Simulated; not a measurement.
# Si3N4 (P6_3/m): Ga_Si, q = +1

Wanted: the geometry of Ga_Si at charge +1 in Si3N4 (P6_3/m), and the states that it brings. We take a cell of 126 host atoms with 1 Si taken out and 1 Ga put in.

Method: plane-wave PAW DFT, PBEsol; relaxation and single points of a defect supercell at fixed charge in a uniform background.

### 1. The structure

The cell holds 126 atoms: 53 Si, 72 N and 1 Ga. Its edges and angles: a = 13.206 Å, b = 13.206 Å, c = 8.731 Å, α = 90.0°, β = 90.0°, γ = 120.0°. It derives from Si3N4 (space group P6_3/m). Nearest the centre at fractional (0.353, 0.473, 0.583): Ga44 at 0.00 Å, N62 at 1.73 Å, N113 at 1.74 Å, N71 at 1.74 Å, N67 at 1.74 Å, Si86 at 2.91 Å, Si2 at 2.91 Å, Si56 at 3.00 Å. The cell carries charge +1.

Known beforehand: the electronic dielectric constant, (4.29, 4.29, 4.37), and the static one, (8.29, 8.29, 8.25), from a response run on this crystal (DFPT, PBEsol) at that run's own cell.

The cell's shortest repeat is 8.7 Å.

### 2. Relaxation, PBEsol

Random displacements of about 0.05 Å break the site symmetry at the start, so that the relaxation can reach a distorted minimum if there is one. Forces are taken at one point at (¼, ¼, ¼). The cell holds 1 electron fewer than the neutral one, with a uniform background that keeps it neutral on the whole.

File qp1.relax/input.yaml:

```yaml
crystal:
  lattice:
    - [11.43668588, 6.60297367, 0.0]
    - [-11.43668588, 6.60297367, 0.0]
    - [0.0, 0.0, 8.73076733]
  atoms:
    - { symbol: Si, position: [0.01950046, 0.80655545, 0.25] }
    - { symbol: Si, position: [0.3528338, 0.47322211, 0.25] }
    - { symbol: Si, position: [0.68616713, 0.13988878, 0.25] }
    - { symbol: Si, position: [0.21294502, 0.01950046, 0.08333333] }
    - { symbol: Si, position: [0.54627835, 0.68616713, 0.08333333] }
    - { symbol: Si, position: [0.87961168, 0.3528338, 0.08333333] }
    - { symbol: Si, position: [0.13988878, 0.45372165, 0.08333333] }
    - { symbol: Si, position: [0.47322211, 0.12038832, 0.08333333] }
    - { symbol: Si, position: [0.80655545, 0.78705498, 0.08333333] }
    - { symbol: Si, position: [0.19344455, 0.21294502, 0.25] }
    - { symbol: Si, position: [0.52677789, 0.87961168, 0.25] }
    - { symbol: Si, position: [0.86011122, 0.54627835, 0.25] }
    - { symbol: Si, position: [0.12038832, 0.6471662, 0.25] }
    - { symbol: Si, position: [0.45372165, 0.31383287, 0.25] }
    - { symbol: Si, position: [0.78705498, 0.98049954, 0.25] }
    - { symbol: Si, position: [0.31383287, 0.86011122, 0.08333333] }
    - { symbol: Si, position: [0.6471662, 0.52677789, 0.08333333] }
    - { symbol: Si, position: [0.98049954, 0.19344455, 0.08333333] }
    - { symbol: "N", position: [0.0, 0.66666667, 0.25] }
    - { symbol: "N", position: [0.33333333, 0.33333333, 0.25] }
    - { symbol: "N", position: [0.66666667, 0.0, 0.25] }
    - { symbol: "N", position: [0.0, 0.33333333, 0.08333333] }
    - { symbol: "N", position: [0.33333333, 0.0, 0.08333333] }
    - { symbol: "N", position: [0.66666667, 0.66666667, 0.08333333] }
    - { symbol: "N", position: [0.21345843, 0.45653274, 0.25] }
    - { symbol: "N", position: [0.54679176, 0.12319941, 0.25] }
    - { symbol: "N", position: [0.8801251, 0.78986608, 0.25] }
    - { symbol: "N", position: [0.09025902, 0.8801251, 0.08333333] }
    - { symbol: "N", position: [0.42359235, 0.54679176, 0.08333333] }
    - { symbol: "N", position: [0.75692569, 0.21345843, 0.08333333] }
    - { symbol: "N", position: [0.12319941, 0.57640765, 0.08333333] }
    - { symbol: "N", position: [0.45653274, 0.24307431, 0.08333333] }
    - { symbol: "N", position: [0.78986608, 0.90974098, 0.08333333] }
    - { symbol: "N", position: [0.21013392, 0.09025902, 0.25] }
    - { symbol: "N", position: [0.54346726, 0.75692569, 0.25] }
    - { symbol: "N", position: [0.87680059, 0.42359235, 0.25] }
    - { symbol: "N", position: [0.1198749, 0.21013392, 0.08333333] }
    - { symbol: "N", position: [0.45320824, 0.87680059, 0.08333333] }
    - { symbol: "N", position: [0.78654157, 0.54346726, 0.08333333] }
    - { symbol: "N", position: [0.24307431, 0.78654157, 0.25] }
    - { symbol: "N", position: [0.57640765, 0.45320824, 0.25] }
    - { symbol: "N", position: [0.90974098, 0.1198749, 0.25] }
    - { symbol: Si, position: [0.01950046, 0.80655545, 0.58333333] }
    - { symbol: Ga, position: [0.3528338, 0.47322211, 0.58333333] }
    - { symbol: Si, position: [0.68616713, 0.13988878, 0.58333333] }
    - { symbol: Si, position: [0.21294502, 0.01950046, 0.41666667] }
    - { symbol: Si, position: [0.54627835, 0.68616713, 0.41666667] }
    - { symbol: Si, position: [0.87961168, 0.3528338, 0.41666667] }
    - { symbol: Si, position: [0.13988878, 0.45372165, 0.41666667] }
    - { symbol: Si, position: [0.47322211, 0.12038832, 0.41666667] }
    - { symbol: Si, position: [0.80655545, 0.78705498, 0.41666667] }
    - { symbol: Si, position: [0.19344455, 0.21294502, 0.58333333] }
    - { symbol: Si, position: [0.52677789, 0.87961168, 0.58333333] }
    - { symbol: Si, position: [0.86011122, 0.54627835, 0.58333333] }
    - { symbol: Si, position: [0.12038832, 0.6471662, 0.58333333] }
    - { symbol: Si, position: [0.45372165, 0.31383287, 0.58333333] }
    - { symbol: Si, position: [0.78705498, 0.98049954, 0.58333333] }
    - { symbol: Si, position: [0.31383287, 0.86011122, 0.41666667] }
    - { symbol: Si, position: [0.6471662, 0.52677789, 0.41666667] }
    - { symbol: Si, position: [0.98049954, 0.19344455, 0.41666667] }
    - { symbol: "N", position: [0.0, 0.66666667, 0.58333333] }
    - { symbol: "N", position: [0.33333333, 0.33333333, 0.58333333] }
    - { symbol: "N", position: [0.66666667, 0.0, 0.58333333] }
    - { symbol: "N", position: [0.0, 0.33333333, 0.41666667] }
    - { symbol: "N", position: [0.33333333, 0.0, 0.41666667] }
    - { symbol: "N", position: [0.66666667, 0.66666667, 0.41666667] }
    - { symbol: "N", position: [0.21345843, 0.45653274, 0.58333333] }
    - { symbol: "N", position: [0.54679176, 0.12319941, 0.58333333] }
    - { symbol: "N", position: [0.8801251, 0.78986608, 0.58333333] }
    - { symbol: "N", position: [0.09025902, 0.8801251, 0.41666667] }
    - { symbol: "N", position: [0.42359235, 0.54679176, 0.41666667] }
    - { symbol: "N", position: [0.75692569, 0.21345843, 0.41666667] }
    - { symbol: "N", position: [0.12319941, 0.57640765, 0.41666667] }
    - { symbol: "N", position: [0.45653274, 0.24307431, 0.41666667] }
    - { symbol: "N", position: [0.78986608, 0.90974098, 0.41666667] }
    - { symbol: "N", position: [0.21013392, 0.09025902, 0.58333333] }
    - { symbol: "N", position: [0.54346726, 0.75692569, 0.58333333] }
    - { symbol: "N", position: [0.87680059, 0.42359235, 0.58333333] }
    - { symbol: "N", position: [0.1198749, 0.21013392, 0.41666667] }
    - { symbol: "N", position: [0.45320824, 0.87680059, 0.41666667] }
    - { symbol: "N", position: [0.78654157, 0.54346726, 0.41666667] }
    - { symbol: "N", position: [0.24307431, 0.78654157, 0.58333333] }
    - { symbol: "N", position: [0.57640765, 0.45320824, 0.58333333] }
    - { symbol: "N", position: [0.90974098, 0.1198749, 0.58333333] }
    - { symbol: Si, position: [0.01950046, 0.80655545, 0.91666667] }
    - { symbol: Si, position: [0.3528338, 0.47322211, 0.91666667] }
    - { symbol: Si, position: [0.68616713, 0.13988878, 0.91666667] }
    - { symbol: Si, position: [0.21294502, 0.01950046, 0.75] }
    - { symbol: Si, position: [0.54627835, 0.68616713, 0.75] }
    - { symbol: Si, position: [0.87961168, 0.3528338, 0.75] }
    - { symbol: Si, position: [0.13988878, 0.45372165, 0.75] }
    - { symbol: Si, position: [0.47322211, 0.12038832, 0.75] }
    - { symbol: Si, position: [0.80655545, 0.78705498, 0.75] }
    - { symbol: Si, position: [0.19344455, 0.21294502, 0.91666667] }
    - { symbol: Si, position: [0.52677789, 0.87961168, 0.91666667] }
    - { symbol: Si, position: [0.86011122, 0.54627835, 0.91666667] }
    - { symbol: Si, position: [0.12038832, 0.6471662, 0.91666667] }
    - { symbol: Si, position: [0.45372165, 0.31383287, 0.91666667] }
    - { symbol: Si, position: [0.78705498, 0.98049954, 0.91666667] }
    - { symbol: Si, position: [0.31383287, 0.86011122, 0.75] }
    - { symbol: Si, position: [0.6471662, 0.52677789, 0.75] }
    - { symbol: Si, position: [0.98049954, 0.19344455, 0.75] }
    - { symbol: "N", position: [0.0, 0.66666667, 0.91666667] }
    - { symbol: "N", position: [0.33333333, 0.33333333, 0.91666667] }
    - { symbol: "N", position: [0.66666667, 0.0, 0.91666667] }
    - { symbol: "N", position: [0.0, 0.33333333, 0.75] }
    - { symbol: "N", position: [0.33333333, 0.0, 0.75] }
    - { symbol: "N", position: [0.66666667, 0.66666667, 0.75] }
    - { symbol: "N", position: [0.21345843, 0.45653274, 0.91666667] }
    - { symbol: "N", position: [0.54679176, 0.12319941, 0.91666667] }
    - { symbol: "N", position: [0.8801251, 0.78986608, 0.91666667] }
    - { symbol: "N", position: [0.09025902, 0.8801251, 0.75] }
    - { symbol: "N", position: [0.42359235, 0.54679176, 0.75] }
    - { symbol: "N", position: [0.75692569, 0.21345843, 0.75] }
    - { symbol: "N", position: [0.12319941, 0.57640765, 0.75] }
    - { symbol: "N", position: [0.45653274, 0.24307431, 0.75] }
    - { symbol: "N", position: [0.78986608, 0.90974098, 0.75] }
    - { symbol: "N", position: [0.21013392, 0.09025902, 0.91666667] }
    - { symbol: "N", position: [0.54346726, 0.75692569, 0.91666667] }
    - { symbol: "N", position: [0.87680059, 0.42359235, 0.91666667] }
    - { symbol: "N", position: [0.1198749, 0.21013392, 0.75] }
    - { symbol: "N", position: [0.45320824, 0.87680059, 0.75] }
    - { symbol: "N", position: [0.78654157, 0.54346726, 0.75] }
    - { symbol: "N", position: [0.24307431, 0.78654157, 0.91666667] }
    - { symbol: "N", position: [0.57640765, 0.45320824, 0.91666667] }
    - { symbol: "N", position: [0.90974098, 0.1198749, 0.91666667] }
  host:
    repeats: [1, 1, 3]
    atoms:
      - { symbol: Si, position: [0.01950046, 0.80655545, 0.75] }
      - { symbol: Si, position: [0.3528338, 0.47322211, 0.75] }
      # ... 40 more atoms of the perfect host
total_charge: 1
basis:
  ecutwfc: 420
  xc_grid: 2
hamiltonian:
  xc: pbesol
  pseudopotentials: { kind: paw, paw: { folder: soft_1 }, xc_functional: pbe }
kpoints:
  mp_grid: { grid: [1, 1, 1], shift: [0.25, 0.25, 0.25] }
scf:
  occupations: { method: fixed }
  max_iter: 100
output:
  forces: true
  charged_corrections:
    epsilon: [4.29, 4.29, 4.37]
    static_epsilon: [8.29, 8.29, 8.25]
    defect_position: [0.352834, 0.473222, 0.583333]
relax:
  f_tol: 0.02
  max_steps: 80
  random_displacement: { amplitude: 0.05, seed: 775 }
checkpoint:
  write: "../qp1.relax.run"
  compress: false
  write_wavefunctions: true
  write_every: 100000
```

On the command line:

```bash
> dft run input.yaml --threads 4 --pin off --max-ram 15073MiB --backend cpu --events-out ev --progress --plain --runs-dir out
```

Numbers of over 12 decimals in the logs are rounded to 6 here.

What it wrote:

```text
[... repeated set-up lines and file paths are left out, and long positions are rounded to six places ...]
Engine: dft, x86_64-unknown-linux-gnu
Pseudopotentials: kind: paw
Pseudopotential: Si, paw, valence charge 4, recommended cutoff 420 eV (normal), soft_1/Si.paw
Pseudopotential: N, paw, valence charge 5, recommended cutoff 420 eV (normal), soft_1/N.paw
Pseudopotential: Ga, paw, valence charge 13, recommended cutoff 420 eV (normal), soft_1/Ga.paw
Functional definition: PBEsol
  exchange = pbesol_x
  correlation = pbesol_c
Crystal: 126 atoms, lattice volume = 1318.628 Å³
Basis set: ecut = 420 eV, 25805 PW (Γ), exchange–correlation on 180×180×120 points (8 copies of the dense FFT grid, shifted against one another)
Bands: 418, of which v1, the nominal top of the filled ones, is band 292 counted from 1 (291 counted from 0)
Symmetry: 1 space group operations
k-points: 1
Non-local potential: Si, projectors of the file, l = 0: 2, l = 1: 2, l = 2: 1
Non-local potential: N, projectors of the file, l = 0: 2, l = 1: 2, l = 2: 1
Non-local potential: Ga, projectors of the file, l = 0: 2, l = 1: 2, l = 2: 3, l = 3: 1
PAW form: soft (Blöchl's): semilocal exchange-correlation on the pseudo side does not see the compensation charge
PAW frozen core: Si, regenerated for the run's functional, and the local potential with it (the file was generated under x = pbe(κ = 0.804, μ = 0.219515), c = pbe(β = 0.066725))
PAW frozen core: N, regenerated for the run's functional, and the local potential with it (the file was generated under x = pbe(κ = 0.804, μ = 0.219515), c = pbe(β = 0.066725))
PAW frozen core: Ga, regenerated for the run's functional, and the local potential with it (the file was generated under x = pbe(κ = 0.804, μ = 0.219515), c = pbe(β = 0.066725))
PAW one-centre angular grid: Si, 110 points (default); XC on 64 Gauss nodes
PAW one-centre angular grid: N, 110 points (default); XC on 64 Gauss nodes
PAW one-centre angular grid: Ga, 590 points (default); XC on 64 Gauss nodes
Initial density: superposition of atomic densities (chi_scale 0.1, normalization cell, long waves kept (reshape's long-wave potential 0.27 eV rms))
Initial wavefunctions: pseudopotential atomic-orbital guess
Functional: x = pbesol(κ = 0.804, μ = 0.123457), c = pbesol(β = 0.046)
SCF iter   1: F=—  HF=-64183.290348 eV  |F-HF|=—  |Δ(HF+E_count)|=         —  Δρ=1.49e-1  dr2=3.14e2  ethr=3.10e-3  ⟨swp⟩=6.0  Hψ=1656  notcnv=0  defer=124
preconditioner: auto → Resta (q_TF=auto, 2.382 Å⁻¹)  ε∞=3.5  [insulator: Δε(μ)=0.034 eV  Ē_g=15.528 eV  n_scr=282 (ndim 8)  ℏωp=24.7 eV  f_vac=0.010  ε∞_Penn≈3.5]
SCF iter   2: F=—  HF=-64088.480864 eV  |F-HF|=—  |Δ(HF+E_count)|=    9.48e1  Δρ=4.95e-2  dr2=2.01e1  ethr=3.10e-3  ⟨swp⟩=4.0  Hψ=944  notcnv=0  defer=122
SCF iter   3: F=—  HF=-64085.082942 eV  |F-HF|=—  |Δ(HF+E_count)|=    3.40e0  Δρ=2.61e-2  dr2=7.72e0  ethr=3.10e-3  ⟨swp⟩=4.0  Hψ=594  notcnv=0  defer=122
SCF iter   4: F=—  HF=-64085.243600 eV  |F-HF|=—  |Δ(HF+E_count)|=   1.61e-1  Δρ=1.96e-2  dr2=1.01e1  ethr=1.32e-3  ⟨swp⟩=4.0  Hψ=529  notcnv=0  defer=122
SCF iter   5: F=—  HF=-64084.431427 eV  |F-HF|=—  |Δ(HF+E_count)|=   8.12e-1  Δρ=1.20e-2  dr2=3.59e0  ethr=1.32e-3  ⟨swp⟩=3.0  Hψ=446  notcnv=0  defer=123
SCF iter   6: F=—  HF=-64083.988987 eV  |F-HF|=—  |Δ(HF+E_count)|=   4.42e-1  Δρ=5.66e-3  dr2=7.84e-1  ethr=6.16e-4  ⟨swp⟩=4.0  Hψ=307  notcnv=0  defer=124
SCF iter   7: F=—  HF=-64083.964249 eV  |F-HF|=—  |Δ(HF+E_count)|=   2.47e-2  Δρ=5.63e-3  dr2=8.24e-1  ethr=1.34e-4  ⟨swp⟩=3.0  Hψ=308  notcnv=0  defer=124
SCF iter   8: F=—  HF=-64083.963547 eV  |F-HF|=—  |Δ(HF+E_count)|=   7.02e-4  Δρ=3.49e-3  dr2=2.63e-1  ethr=1.34e-4  ⟨swp⟩=2.0  Hψ=303  notcnv=0  defer=124
SCF iter   9: F=—  HF=-64083.961649 eV  |F-HF|=—  |Δ(HF+E_count)|=   1.90e-3  Δρ=2.57e-3  dr2=1.48e-1  ethr=4.50e-5  ⟨swp⟩=5.0  Hψ=516  notcnv=0  defer=124
SCF iter  10: F=—  HF=-64083.955792 eV  |F-HF|=—  |Δ(HF+E_count)|=   5.86e-3  Δρ=1.76e-3  dr2=6.86e-2  ethr=2.54e-5  ⟨swp⟩=2.0  Hψ=428  notcnv=0  defer=124
SCF iter  11: F=—  HF=-64083.959336 eV  |F-HF|=—  |Δ(HF+E_count)|=   3.54e-3  Δρ=2.55e-3  dr2=1.58e-1  ethr=1.18e-5  ⟨swp⟩=3.0  Hψ=370  notcnv=0  defer=124  recentre
SCF iter  12: F=—  HF=-64083.961611 eV  |F-HF|=—  |Δ(HF+E_count)|=   2.27e-3  Δρ=2.74e-3  dr2=1.69e-1  ethr=1.18e-5  ⟨swp⟩=4.0  Hψ=526  notcnv=0  defer=124
SCF iter  13: F=—  HF=-64083.955418 eV  |F-HF|=—  |Δ(HF+E_count)|=   6.19e-3  Δρ=9.16e-4  dr2=2.04e-2  ethr=1.18e-5  ⟨swp⟩=1.0  Hψ=296  notcnv=0  defer=124
SCF iter  14: F=—  HF=-64083.954842 eV  |F-HF|=—  |Δ(HF+E_count)|=   5.75e-4  Δρ=3.45e-4  dr2=2.56e-3  ethr=3.49e-6  ⟨swp⟩=1.0  Hψ=296  notcnv=0  defer=123
SCF iter  15: F=—  HF=-64083.954751 eV  |F-HF|=—  |Δ(HF+E_count)|=   9.11e-5  Δρ=6.69e-4  dr2=1.31e-2  ethr=4.38e-7  ⟨swp⟩=3.0  Hψ=593  notcnv=0  defer=122
SCF iter  16: F=—  HF=-64083.954804 eV  |F-HF|=—  |Δ(HF+E_count)|=   5.29e-5  Δρ=7.59e-4  dr2=1.31e-2  ethr=4.38e-7  ⟨swp⟩=2.0  Hψ=305  notcnv=0  defer=123
SCF iter  17: F=—  HF=-64083.954573 eV  |F-HF|=—  |Δ(HF+E_count)|=   2.31e-4  Δρ=2.32e-4  dr2=1.34e-3  ethr=4.38e-7  ⟨swp⟩=1.0  Hψ=296  notcnv=0  defer=123
SCF iter  18: F=—  HF=-64083.954585 eV  |F-HF|=—  |Δ(HF+E_count)|=   1.22e-5  Δρ=1.61e-4  dr2=6.51e-4  ethr=2.30e-7  ⟨swp⟩=1.0  Hψ=296  notcnv=0  defer=123
SCF iter  19: F=—  HF=-64083.954595 eV  |F-HF|=—  |Δ(HF+E_count)|=   1.03e-5  Δρ=2.94e-5  dr2=1.56e-5  ethr=1.11e-7  ⟨swp⟩=1.0  Hψ=296  notcnv=0  defer=123
SCF iter  20: F=-64083.954597 eV  HF=-64083.954600 eV  |F-HF|=3.01e-6  |Δ(HF+E_count)|=   4.48e-6  Δρ=2.19e-5  dr2=7.49e-6  ethr=1.71e-9  ⟨swp⟩=3.0  Hψ=1006  notcnv=0
SCF 1 converged in 20 iterations: F = -64083.954597 eV  dr2 = 7.49e-6
  greatest PAW one-centre occupation: 0.996 electrons in one spin orbital (limit 2), on the Ga atom at site 43 (counted from 0), in its partial waves of l = 2
relax step   1: F+E_penalty+E_count = -64083.95459688 eV  Δ(F+E_penalty+E_count) = +0.000e0 eV  max|allowed force component| = 6.518e0 eV/Å  Δτ_max = 0.0000 Å  (20 SCF iters, dr2 threshold 1.00e-5 eV, accepted)
[...]
relax step   2: F+E_penalty+E_count = -64088.18767327 eV  Δ(F+E_penalty+E_count) = -4.233e0 eV  max|allowed force component| = 3.247e0 eV/Å  Δτ_max = 0.0836 Å  (12 SCF iters, dr2 threshold 1.00e-4 eV, accepted)
relax step   3: F+E_penalty+E_count = -64090.27827388 eV  Δ(F+E_penalty+E_count) = -2.091e0 eV  max|allowed force component| = 3.968e-1 eV/Å  Δτ_max = 0.0972 Å  (12 SCF iters, dr2 threshold 1.00e-4 eV, accepted)
relax step   4: F+E_penalty+E_count = -64090.32207451 eV  Δ(F+E_penalty+E_count) = -4.380e-2 eV  max|allowed force component| = 1.105e-1 eV/Å  Δτ_max = 0.0262 Å  (10 SCF iters, dr2 threshold 9.84e-6 eV, accepted)
relax step   5: F+E_penalty+E_count = -64090.32716432 eV  Δ(F+E_penalty+E_count) = -5.090e-3 eV  max|allowed force component| = 1.562e-2 eV/Å  Δτ_max = 0.0068 Å  (10 SCF iters, dr2 threshold 7.63e-7 eV, accepted)
[...]
relax step   6: F+E_penalty+E_count = -64090.32716459 eV  Δ(F+E_penalty+E_count) = -2.689e-7 eV  max|allowed force component| = 1.568e-2 eV/Å  Δτ_max = 0.0000 Å  (5 SCF iters, accepted)
NSCF: frozen V_eff on 1 k-points
the band table was solved once a step of the walk had ended and its energy, with any forces and stress, was formed, with the checks that follow a solve (2230 applications of the Hamiltonian). They found nothing against the state; [...]
SCF converged after 5 iterations
Free energy (F): -64090.327165 eV
Harris-Foulkes:  -64090.327165 eV  (|F-HF|=1.61e-8)
Internal energy: -64090.327165 eV  (E = F + TS)
E sigma→0 (E₀):  -64090.327165 eV
Fermi energy:    7.866180 eV
--- Per-component energies (eV) ---
  E_band       = 433.240359
  E_kinetic    = 12002.820413
  E_local      = -20214.118706  (includes V_loc(G=0)·N_el)
  E_nonlocal   = 3564.015072
  E_hartree    = 7608.597481
  E_xc         = -7369.210566
  E_vxc        = -8124.653645  (∫ρ·V_xc dr)
  E_paw        = -37253.904746  (= ΣΔE_a)
  E_vpaw       = -2012.080002  (= ΣTr[D̂ρ^β])
  E_aug_tail   = 0.064264  (compensation charges beyond the density's cutoff)
  E_ewald      = -22433.149187
  E_core_change = 4.558811  (= ΣΔE_core)
  E_smearing   = -0.000000  (= −TS)
  E_closure    = -0.000000  (closes the sum)
  E_deformation_potential = 16.316419  (in the stress; not in F)
  Σ components = -64090.327165   (vs F -64090.327165, Δ=0.00e0)
--- Forces (eV/Å), atoms counted from 1 ---
  atom   1  Si     0.00564459     0.00167468     0.00474358
  atom   2  Si     0.00516303     0.00642299    -0.00237135
  [... 41 atoms left out ...]
  atom  44  Ga     0.01149055    -0.01319110    -0.00736718
  [... 2 atoms left out ...]
  atom  47  Si     0.00459947    -0.00531079     0.00914814
  [... 4 atoms left out ...]
  atom  52  Si     0.00076187    -0.01143947    -0.00888276
  [... 3 atoms left out ...]
  atom  56  Si    -0.00075177     0.00961587    -0.00199462
  [... 5 atoms left out ...]
  atom  62  N      0.00007467     0.00272143     0.00940977
  [... 4 atoms left out ...]
  atom  67  N     -0.00678530     0.00640896    -0.00028041
  [... 3 atoms left out ...]
  atom  71  N     -0.00358306     0.00622147    -0.00540821
  [... 14 atoms left out ...]
  atom  86  Si    -0.00399814     0.00979174    -0.00601862
  [... 26 atoms left out ...]
  atom 113  N     -0.01466922     0.00157185    -0.01277707
  [... 13 atoms left out ...]
  max |Σ_I F_I| component: 3.31e-5 eV/Å
--- Charged-cell corrections in eV (Makov–Payne, q = +1.000 e, ε = [8.290, 8.290, 8.250]) ---
  F (periodic)     = -64090.327165  (uncorrected; the corrections below are reported, never added to it)
  E_corr1          = +0.218289  (monopole, q²α_M/2ε̄L, of the cell on which ε is isotropic)
  F Makov-Payne    = -64090.108875  (F + E_corr1; no measured alignment; for a localised charge, not one spread in a band: unchecked)
  no potential alignment in this run, which stands beside a crystal: run the host's input off dft write-host-input, and read the two finished runs by dft place-levels (neither reads a slab, a wire or a sheet, whose cell leaves a vacuum)
--- Band table (eV) ---
  k-point 0: bands = ["-9.8328", "-9.6868", "-9.6102", "-9.1986", [... 410 left out ...] "17.1565", "17.2010", "17.2293", "17.2374"]
--- Relaxed structure (6 steps of the walk, 6 accepted, 0 SCFs on fresh bases) ---
  F+E_penalty+E_count = -64090.32716459 eV   max|allowed force component| = 1.568e-2 eV/Å
  atoms:
    - { symbol: Si, position: [0.019726, 0.806599, 0.249363] }
    - { symbol: Si, position: [0.353402, 0.475782, 0.248757] }
    [... 41 atoms left out ...]
    - { symbol: Ga, position: [0.355662, 0.475164, 0.583368] }
    [... 2 atoms left out ...]
    - { symbol: Si, position: [0.548956, 0.688467, 0.413872] }
    [... 4 atoms left out ...]
    - { symbol: Si, position: [0.192183, 0.208967, 0.583426] }
    [... 3 atoms left out ...]
    - { symbol: Si, position: [0.455371, 0.311758, 0.583740] }
    [... 5 atoms left out ...]
    - { symbol: N, position: [0.332237, 0.322610, 0.582942] }
    [... 4 atoms left out ...]
    - { symbol: N, position: [0.203567, 0.453400, 0.583295] }
    [... 3 atoms left out ...]
    - { symbol: N, position: [0.430219, 0.552171, 0.403576] }
    [... 14 atoms left out ...]
    - { symbol: Si, position: [0.353309, 0.475622, 0.917569] }
    [... 26 atoms left out ...]
    - { symbol: N, position: [0.430393, 0.551981, 0.762972] }
    [... 13 atoms left out ...]
```

It took 2.5 min on 4 threads of Intel Xeon Platinum 8259CL at 2.50GHz (Skylake/Cascade Lake), shared host; peak memory 3.2 GiB.

(Continued in part 2 of 2.)

[Logs are printed without paths, hosts, clocks, repeated set-up lines and the standing remarks that a program may print on its own settings, such as how far it seeks lower states.]

[Hosts, paths, dates, database ids (printed as entryN), source tags and the programs' standing remarks are cut or masked in the printed files.]

[A defect's name tells the site on which it was built; relaxed atoms can leave that site.]

[For some hosts the program warned that the k-mesh of the response run may be too coarse for force constants and the static dielectric constant; such warnings are not shown here.]
